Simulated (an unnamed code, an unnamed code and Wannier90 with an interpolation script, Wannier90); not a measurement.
## G0W0 band structure of InAs (F-43m)

Wanted: quasiparticle gap and band widths of InAs (F-43m) over the whole zone.

Method: r2SCAN, Wannier functions and G0W0, plane waves, PAW, in the unnamed code.

The database entry behind the starting cell differs from later determinations by our own check (about 0.4 % short), so it need not match the best structure at ambient conditions.

**1. The starting structure**

It takes space group F-43m (No. 216, cubic). Conventional cell: a = 6.036 Å, b = 6.036 Å, c = 6.036 Å, α = 90.00°, β = 90.00°, γ = 90.00°. In has 4 As at 2.61 Å nearest. Nearest to As lie 4 In at 2.61 Å. Farther neighbours are not listed.

The cell and positions come from the Crystallography Open Database and are kept as given unless a step says otherwise. The default PAW set here is soft_2. Its files were made with PBE.

**2. r2SCAN bands**

The cheap functional maps the bands first; the places of the edges decide which points the dearer methods must see.

This step: DFT, r2SCAN, plane waves, PAW.

input.yaml

```yaml
crystal:
  lattice:
    - [0.0, 3.018, 3.018]
    - [3.018, 0.0, 3.018]
    - [3.018, 3.018, 0.0]
  atoms:
    - { symbol: In, position: [0.0, 0.0, 0.0] }
    - { symbol: As, position: [0.75, 0.75, 0.75] }
kpoints:
  mp_grid: { grid: [6, 6, 6] }
  band_path:
    path:
      - [[0.0, 0.0, 0.0], [-0.5, -0.5, 0.0], [-0.375, -0.375, 0.25]]
      - [[-0.375, 0.0, 0.375], [0.0, 0.0, 0.0], [0.0, 0.0, 0.5], [-0.5, -0.25, 0.25], [-0.5, -0.5, 0.0]]
    npoints: 10
hamiltonian:
  xc: r2scan
scf:
  occupations: { method: fermi_dirac, width: 0.02 }
  n_extra_bands: 30
output:
  eigenvalues: true
  fatbands: true
  write_density: true
  write_potential: true
  elf: true
  volumetric_format: npy
```

Launch:

```console
$ dft run input.yaml --threads 12 --pin off --max-ram 22118MiB --backend cpu --events-out ev --progress --plain --runs-dir out
```

Numbers of over 12 decimals in the logs are rounded to 6 here.

The log of the run:

```text
scf.n_extra_bands = 30 over 14 filled bands (N_el = 28.0): the run solves 44 bands
Engine: dft, aarch64-unknown-linux-gnu
Pseudopotentials: kind: paw
Pseudopotential: In, paw, valence charge 13, recommended cutoff 500 eV (meta_gga), In.paw
Pseudopotential: As, paw, valence charge 15, recommended cutoff 500 eV (meta_gga), As.paw
Functional definition: r2SCAN
  parameter k0 = 0.174
  parameter k1 = 0.065
  parameter a1 = 4.9479
  exchange = r2scan_x(k0 = k0, k1 = k1, a1 = a1)
  correlation = r2scan_c
Crystal: 2 atoms, lattice volume = 54.978 Å³
Basis set: ecut = 500 eV, 1411 PW (Γ), exchange–correlation on 128×128×128 points (64 copies of the dense FFT grid, shifted against one another)
Bands: 44, of which v1, the nominal top of the filled ones, is band 14 counted from 1 (13 counted from 0)
Symmetry: 24 space group operations
Space group: F-43m (ITA 216), of the structure as read, at distance tolerance 3.8e-5 Å
k-points: 16 of 216 (time reversal used)
Non-local potential: In, projectors of the file, l = 0: 2, l = 1: 2, l = 2: 2, l = 3: 2
Non-local potential: As, projectors of the file, l = 0: 2, l = 1: 2, l = 2: 3, l = 3: 1
PAW form: soft (Blöchl's): semilocal exchange-correlation on the pseudo side does not see the compensation charge
PAW frozen core: In, regenerated for the run's functional (the file was generated under x = pbe(κ = 0.804, μ = 0.219515), c = pbe(β = 0.066725))
PAW frozen core: As, regenerated for the run's functional (the file was generated under x = pbe(κ = 0.804, μ = 0.219515), c = pbe(β = 0.066725))
PAW one-centre angular grid: In, 590 points (default); XC on 289 of its mesh's 2783 points in the sphere
PAW one-centre angular grid: As, 590 points (default); XC on 160 Gauss nodes
Initial density: superposition of atomic densities (neutral atoms: chi_scale 0, normalization atom), corrected by the library's trained network
Initial wavefunctions: pseudopotential atomic-orbital guess
Functional: x = r2scan, c = r2scan; τ floored in thin density (d = 2e-4 eV/Å³)
SCF iter   1: F=—  HF=-10477.140938 eV  |F-HF|=—  |Δ(HF+E_count)|=         —  Δρ=6.32e-3  dr2=1.23e-2  dr2_τ=8.70e-3  ethr=1.77e-3  ⟨swp⟩=6.8  Hψ=3149  notcnv=0  defer=227
preconditioner: auto → none  [insulator: Δε(μ)=0.234 eV  Ē_g=31.132 eV  σ=0.020 eV  W_gap=0.99  n_scr=14 (ndim 8)  ℏωp=21.2 eV  f_vac=0.102  D(μ)=0.00/eV (n_scr^D=0)  ε∞_Penn≈1.5]
SCF iter   2: F=—  HF=-10477.148853 eV  |F-HF|=—  |Δ(HF+E_count)|=   7.92e-3  Δρ=1.70e-3  dr2=1.20e-3  dr2_τ=8.11e-5  ethr=4.39e-5  ⟨swp⟩=3.0  Hψ=1174  notcnv=0  defer=383
SCF iter   3: F=—  HF=-10477.149223 eV  |F-HF|=—  |Δ(HF+E_count)|=   3.69e-4  Δρ=7.74e-4  dr2=1.84e-4  dr2_τ=4.01e-6  ethr=4.27e-6  ⟨swp⟩=2.1  Hψ=391  notcnv=0  defer=383
SCF iter   4: F=—  HF=-10477.149293 eV  |F-HF|=—  |Δ(HF+E_count)|=   7.08e-5  Δρ=7.04e-5  dr2=2.07e-6  dr2_τ=6.84e-8  ethr=6.57e-7  ⟨swp⟩=2.9  Hψ=455  notcnv=0  defer=383
SCF iter   5: F=—  HF=-10477.149292 eV  |F-HF|=—  |Δ(HF+E_count)|=   1.51e-6  Δρ=2.78e-5  dr2=3.52e-7  dr2_τ=9.38e-9  ethr=7.39e-9  ⟨swp⟩=2.0  Hψ=546  notcnv=0  defer=383
SCF iter   6: F=-10477.149292 eV  HF=-10477.149292 eV  |F-HF|=1.28e-8  |Δ(HF+E_count)|=   3.09e-8  Δρ=7.45e-6  dr2=1.37e-8  dr2_τ=6.88e-10  ethr=3.57e-10  ⟨swp⟩=9.2  Hψ=4339  notcnv=0
SCF 1 converged in 6 iterations: F = -10477.149292 eV  dr2 = 1.37e-8
[...]
NSCF: frozen V_eff on 62 k-points
SCF converged after 6 iterations
Free energy (F): -10477.149292 eV
Harris-Foulkes:  -10477.149292 eV  (|F-HF|=1.28e-8)
Internal energy: -10477.149287 eV  (E = F + TS)
E sigma→0 (E₀):  -10477.149290 eV
Entropy (-TS):   -0.000005 eV (-0.002 meV/atom)
Fermi energy:    7.845167 eV
--- Per-component energies (eV) ---
  E_band       = -328.486039
  E_kinetic    = 347.112326
  E_local      = -3271.383204  (includes V_loc(G=0)·N_el)
  E_nonlocal   = -301.947176
  E_hartree    = 1585.758454
  E_xc         = -275.192914
  E_vxc        = -191.107199  (∫ρ·V_xc dr)
  E_paw        = -6033.205496  (= ΣΔE_a)
  E_vpaw       = -94.437517  (= ΣTr[D̂ρ^β])
  E_aug_tail   = 0.000002  (compensation charges beyond the density's cutoff)
  E_vtau       = 11.759149  (kinetic-family band-sum trace: ∫τ·v_τ [+ j·A + Jᵃ·Aᵃ] dr)
  E_ewald      = -2527.799418
  E_core_change = -0.491862  (= ΣΔE_core)
  E_smearing   = -0.000005  (= −TS)
  E_closure    = -0.000000  (closes the sum)
  Σ components = -10477.149292   (vs F -10477.149292, Δ=0.00e0)
--- Band table (eV; the first three rows and the last of 16) ---
  k-point 0: bands = [... 10 lower, -4.6363, 7.6950, 7.6950, 7.6950, 7.9733, 11.9747, 11.9747, 11.9747, ... 26 higher]
  k-point 1: bands = [... 10 lower, -4.3360, 5.2487, 7.3733, 7.3733, 9.3183, 12.4134, 12.4348, 12.4348, ... 26 higher]
  k-point 2: bands = [... 10 lower, -3.5911, 2.8795, 6.8763, 6.8763, 9.1897, 12.7998, 12.7998, 14.3221, ... 26 higher]
  k-point 15: bands = [... 10 lower, -2.4629, 1.8497, 4.7874, 4.8561, 11.0985, 11.4920, 14.6574, 15.1920, ... 26 higher]
```

It took 3.7 s on 12 threads of Arm Neoverse V2, shared host; peak memory 0.62 GiB.

Numbers from this step:

| Property | Result |
| --- | --- |
| filled bands | 14 |
| gap | 0.2783 eV |
| valence top at | Γ |
| conduction bottom at | Γ |
| least direct gap | 0.2783 eV |

The gap is direct, at Γ.

Electronic bands along the path, in eV, zero at the top of the highest nominally filled band:

| point | band 11 | band 12 | band 13 | band 14 | band 15 | band 16 | band 17 | band 18 |
| --- | --- | --- | --- | --- | --- | --- | --- | --- |
| Γ | -12.33 | 0.00 | 0.00 | 0.00 | 0.28 | 4.28 | 4.28 | 4.28 |
| halfway | -11.48 | -3.68 | -1.47 | -1.47 | 2.58 | 3.16 | 6.75 | 6.75 |
| X | -10.20 | -5.96 | -2.41 | -2.41 | 1.82 | 2.36 | 9.88 | 10.00 |
| halfway | -10.19 | -5.92 | -2.83 | -2.31 | 2.10 | 3.00 | 8.89 | 9.20 |
| U | -10.22 | -5.81 | -3.38 | -2.02 | 2.42 | 4.65 | 7.89 | 7.95 |
| jump to K | -10.22 | -5.81 | -3.38 | -2.02 | 2.42 | 4.65 | 7.89 | 7.95 |
| halfway | -11.40 | -4.10 | -2.08 | -0.60 | 2.75 | 4.90 | 5.20 | 5.53 |
| Γ | -12.33 | 0.00 | 0.00 | 0.00 | 0.28 | 4.28 | 4.28 | 4.28 |
| halfway | -11.69 | -3.71 | -0.59 | -0.59 | 1.63 | 5.02 | 5.02 | 5.61 |
| L | -10.77 | -5.91 | -1.02 | -1.02 | 1.34 | 5.05 | 5.05 | 7.30 |
| halfway | -10.49 | -5.74 | -2.80 | -1.70 | 3.19 | 4.40 | 6.25 | 7.60 |
| W | -10.14 | -5.80 | -3.06 | -2.96 | 4.59 | 4.63 | 5.51 | 6.51 |
| halfway | -10.17 | -5.89 | -2.75 | -2.71 | 2.77 | 3.24 | 7.91 | 8.24 |
| X | -10.20 | -5.96 | -2.41 | -2.41 | 1.82 | 2.36 | 9.88 | 10.00 |

The electronic bands as a text plot (rows in eV, shown from -8.0 to 6.3 only):

```
    6.0 |    ++              ++              +       ++++  +
    5.4 |   +              +++++++++        +++   +++    ++
    4.8 |  +              +     +++++     +++  ++++++   ++++
    4.2 |++              +        ++++++++           +++ + ++
    3.6 |  ++           +                              ++   ++
    3.0 |    +++++     +    +++++                    ++      ++
    2.4 |   +  ++ +++++ ++++     +                  +         +++
    1.8 |  +     +++++++          +++     ++++     +           ++
    1.2 | +                          +   +    +++++
    0.6 |                               +
    0.0 |+*                       ****++**
   -0.6 | ***                   **  **  * *****
   -1.2 |  * **              ***  **     *     ******
   -1.8 |      **         ***    *  *              *****
   -2.3 |   *    *********     ** **      *          *  *     ***
   -2.9 |    **        **    **            *          *********
   -3.5 |      *         ****    *          *
   -4.1 |       *               *            *
   -4.7 |        *             *              *
   -5.3 |         **        ***                *
   -5.9 |           ********                    *****************
   -6.5 |
   -7.1 |
   -7.7 |
         Γ           X  U|K            Γ         L        W     X
```

Valence density in the ac plane of a cell with a along [110], b along [-110] and c along [001] of the cube at fractional y = 0.000, with atoms of In and As within 0.2 Å of it. It is the smooth field of the valence electrons, not physical close to the nuclei.

Ten steps, logarithmic in the rise over the least value, from '_' (0 e/Å³) to '@' (25 e/Å³), each cell a mean:
```
##**--..__________::++####**--..__________::++##
++==::____________..--==++==::____________..--==
::..________________..::::..________________..::
________________________________________________
________________________________________________
________________________________________________
________________________________________________
________________________________________________
________........________________........________
______....::--::..____________....::--::..______
______..--**##++::..__________..--**##++::..____
____..::++@@@@##--..________..::++@@@@##--..____
......::++%%@@**--::..........::++%%@@**--::....
--::::::--==++--::::::----::::::--==++--::::::--
**++--....::::::..::==****++--....::::::..::==**
%%**--............::++##%%**--............::++##
```
Columns run along a (8.5 Å), rows up along c (6.0 Å), edges of the conventional cell, whose origin can differ from the input's. Atoms in or near the plane, at fractional coordinates: In at (0.50, 0.00), In at (0.00, 0.00), As at (0.75, 0.25), As at (0.25, 0.25).

ELF in the ac plane of a cell with a along [110], b along [-110] and c along [001] of the cube at fractional y = 0.000, with atoms of In and As within 0.2 Å of it. It is the smooth field of the valence electrons, not physical close to the nuclei.

Values, 9 rows by 16 columns, each cell a mean:
```
0.09 0.23 0.22 0.20 0.20 0.21 0.24 0.13 0.09 0.23 0.22 0.20 0.20 0.21 0.24 0.13
0.22 0.20 0.13 0.04 0.03 0.09 0.19 0.22 0.22 0.20 0.13 0.04 0.03 0.09 0.19 0.22
0.12 0.08 0.04 0.02 0.01 0.03 0.07 0.11 0.12 0.08 0.04 0.02 0.01 0.03 0.07 0.11
0.02 0.02 0.04 0.09 0.10 0.05 0.02 0.02 0.02 0.02 0.04 0.09 0.10 0.05 0.02 0.02
0.01 0.08 0.29 0.49 0.52 0.36 0.13 0.02 0.01 0.08 0.29 0.49 0.52 0.36 0.13 0.02
0.06 0.32 0.58 0.60 0.58 0.60 0.42 0.11 0.06 0.32 0.58 0.60 0.58 0.60 0.42 0.11
0.20 0.53 0.64 0.30 0.23 0.57 0.62 0.27 0.20 0.53 0.64 0.30 0.23 0.57 0.62 0.27
0.22 0.36 0.69 0.56 0.49 0.70 0.48 0.23 0.22 0.36 0.69 0.56 0.49 0.70 0.48 0.23
0.04 0.20 0.40 0.62 0.62 0.51 0.24 0.08 0.04 0.20 0.40 0.62 0.62 0.51 0.24 0.08
```
Columns run along a (8.5 Å), rows up along c (6.0 Å), edges of the conventional cell, whose origin can differ from the input's. Atoms in or near the plane, at fractional coordinates: In at (0.50, 0.00), In at (0.00, 0.00), As at (0.75, 0.25), As at (0.25, 0.25).

**3. Overlaps and projections on 12×12×12**

This step: overlaps and projections of r2SCAN states for Wannier90, plane waves, PAW.

input.yaml, the sections that differ from step 2:

```yaml
kpoints:
  mp_grid: { grid: [6, 6, 6] }
scf:
  occupations: { method: fixed }
  n_extra_bands: 30
output:
  wannier:
    kmesh: [12, 12, 12]
    projections:
      - { species: As, l: p, shell: 4 }
      - { species: In, l: s, shell: 5 }
      - { species: In, l: p, shell: 5 }
    minimise: false
    seedname: w
    disentanglement: { window: [1.59, 18.77], frozen_window: [1.59, 10.97] }
# crystal, hamiltonian: as in step 2
```

The log of the run:

```text
[...]
Crystal: 2 atoms, lattice volume = 54.978 Å³
Basis set: ecut = 500 eV, 1411 PW (Γ), exchange–correlation on 128×128×128 points (64 copies of the dense FFT grid, shifted against one another)
Bands: 44, of which v1, the nominal top of the filled ones, is band 14 counted from 1 (13 counted from 0)
Symmetry: 24 space group operations
[...]
k-points: 16 of 216 (time reversal used)
[...]
--- Band table (eV; the first three rows and the last of 16) ---
  k-point 0: bands = [... 10 lower, -4.6364, 7.6949, 7.6949, 7.6949, 7.9734, 11.9747, 11.9747, 11.9747, ... 26 higher]
  k-point 1: bands = [... 10 lower, -4.3361, 5.2487, 7.3732, 7.3732, 9.3183, 12.4134, 12.4348, 12.4348, ... 26 higher]
  k-point 2: bands = [... 10 lower, -3.5912, 2.8795, 6.8763, 6.8763, 9.1897, 12.7998, 12.7998, 14.3221, ... 26 higher]
  k-point 15: bands = [... 10 lower, -2.4630, 1.8497, 4.7874, 4.8561, 11.0985, 11.4920, 14.6574, 15.1920, ... 26 higher]
[key lines of the parts left out:]
SCF converged after 6 iterations
Free energy (F): -10477.149291 eV
Fermi energy:    7.694943 eV
```

It took 9 s on 12 threads; peak memory 2.3 GiB; 57 s of CPU time.

[end of part 1 of 3]

[Paths, hosts, dates, memory and timing lines, banners, echoed tables and standing remarks are left out of the program output.]

[Logs are printed without paths, hosts, clocks, repeated set-up lines and the standing remarks that a program may print on its own settings, such as how far it seeks lower states.]

[Runs of the session that timed out or met a known fault of the program may be left out.]

[Hosts, paths, dates, database ids (printed as entryN), source tags and the programs' standing remarks are cut or masked in the printed files.]
